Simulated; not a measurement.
# Whose spectrum is this?

Method: revPBE, independent particles, without spin-orbit coupling, line width 0.15 eV (Gaussian); metals get a typed carrier damping. The response is along the first axis of the cell.

```json
{"E (eV)": "0.00", "Im ε": "0.00"}
{"E (eV)": "0.25", "Im ε": "0.00"}
{"E (eV)": "0.50", "Im ε": "0.00"}
{"E (eV)": "0.75", "Im ε": "0.00"}
{"E (eV)": "1.00", "Im ε": "0.00"}
{"E (eV)": "1.25", "Im ε": "0.00"}
{"E (eV)": "1.50", "Im ε": "0.00"}
{"E (eV)": "1.75", "Im ε": "0.00"}
{"E (eV)": "2.00", "Im ε": "0.00"}
{"E (eV)": "2.25", "Im ε": "0.00"}
{"E (eV)": "2.50", "Im ε": "0.00"}
{"E (eV)": "2.75", "Im ε": "0.00"}
{"E (eV)": "3.00", "Im ε": "0.00"}
{"E (eV)": "3.25", "Im ε": "0.00"}
{"E (eV)": "3.50", "Im ε": "0.00"}
{"E (eV)": "3.75", "Im ε": "0.22"}
{"E (eV)": "4.00", "Im ε": "0.60"}
{"E (eV)": "4.25", "Im ε": "0.77"}
{"E (eV)": "4.50", "Im ε": "1.03"}
{"E (eV)": "4.75", "Im ε": "1.85"}
{"E (eV)": "5.00", "Im ε": "2.58"}
{"E (eV)": "5.25", "Im ε": "3.77"}
{"E (eV)": "5.50", "Im ε": "3.40"}
{"E (eV)": "5.75", "Im ε": "4.36"}
{"E (eV)": "6.00", "Im ε": "8.90"}
{"E (eV)": "6.25", "Im ε": "6.73"}
{"E (eV)": "6.50", "Im ε": "6.10"}
{"E (eV)": "6.75", "Im ε": "4.93"}
{"E (eV)": "7.00", "Im ε": "4.91"}
{"E (eV)": "7.25", "Im ε": "5.10"}
{"E (eV)": "7.50", "Im ε": "4.33"}
{"E (eV)": "7.75", "Im ε": "4.68"}
{"E (eV)": "8.00", "Im ε": "4.80"}
{"E (eV)": "8.25", "Im ε": "4.30"}
{"E (eV)": "8.50", "Im ε": "4.24"}
{"E (eV)": "8.75", "Im ε": "4.21"}
{"E (eV)": "9.00", "Im ε": "4.55"}
{"E (eV)": "9.25", "Im ε": "3.55"}
{"E (eV)": "9.50", "Im ε": "3.27"}
{"E (eV)": "9.75", "Im ε": "3.12"}
{"E (eV)": "10.00", "Im ε": "2.88"}
```

Question: All candidates were run at this level. Which one is shown?
A. Mg3CuN (Pm-3m)
B. MgH2S2 (P-3m1)
C. PbSO (Pmn2_1)

Answer: B. MgH2S2 (P-3m1): least direct gap 3.73 eV, ε∞ = 3.86 along the first axis, strongest peak along the first axis at 5.99 eV. The others: Mg3CuN (Pm-3m), a metal, with a Drude term, main peak of the conductivity above 1 eV at 5.18 eV; PbSO (Pmn2_1), least direct gap 0.39 eV, ε∞ = 12.90 along the first axis, strongest peak along the first axis at 1.78 eV.

Cells made by substitution are models, which may or may not match a known phase.

Measured cost of this study's runs, whether or not they are used above (cutoff 420 eV), on shared hosts:

| run | level | formula | atoms | k-mesh | dense mesh | hardware | wall time |
| --- | --- | --- | --- | --- | --- | --- | --- |
| SCF and bands | PBE | MgH2S2 | 5 | 7×7×4 | – | 2 threads of Arm Neoverse V1 | 3.1 s |
| SCF and optical response | revPBE | MgH2S2 | 5 | 7×7×4 | 7×7×4 | 2 threads of Arm Neoverse V1 | 81 s |
| cell relaxation | PBE | Mg3CuN | 5 | 6×6×6 | – | 2 threads of Arm Neoverse V2 | 8.6 s |
| SCF and bands | PBE | Mg3CuN | 5 | 5×5×5 | – | 2 threads of Arm Neoverse V2 | 2.4 s |
| SCF and optical response | revPBE | Mg3CuN | 5 | 7×7×7 | 8×8×8 | 2 threads of Arm Neoverse V2 | 60 s |
| cell relaxation | PBE | PbSO | 6 | 4×4×6 | – | 2 threads of Arm Neoverse V2 | 5.7 min |
| SCF and bands | PBE | PbSO | 6 | 3×5×6 | – | 2 threads of Arm Neoverse V2 | 20 s |
| SCF and optical response | revPBE | PbSO | 6 | 3×5×6 | 3×5×7 | 2 threads of Arm Neoverse V2 | 5.1 min |

[Logs are printed without paths, hosts, clocks, repeated set-up lines and the standing remarks that a program may print on its own settings, such as how far it seeks lower states.]
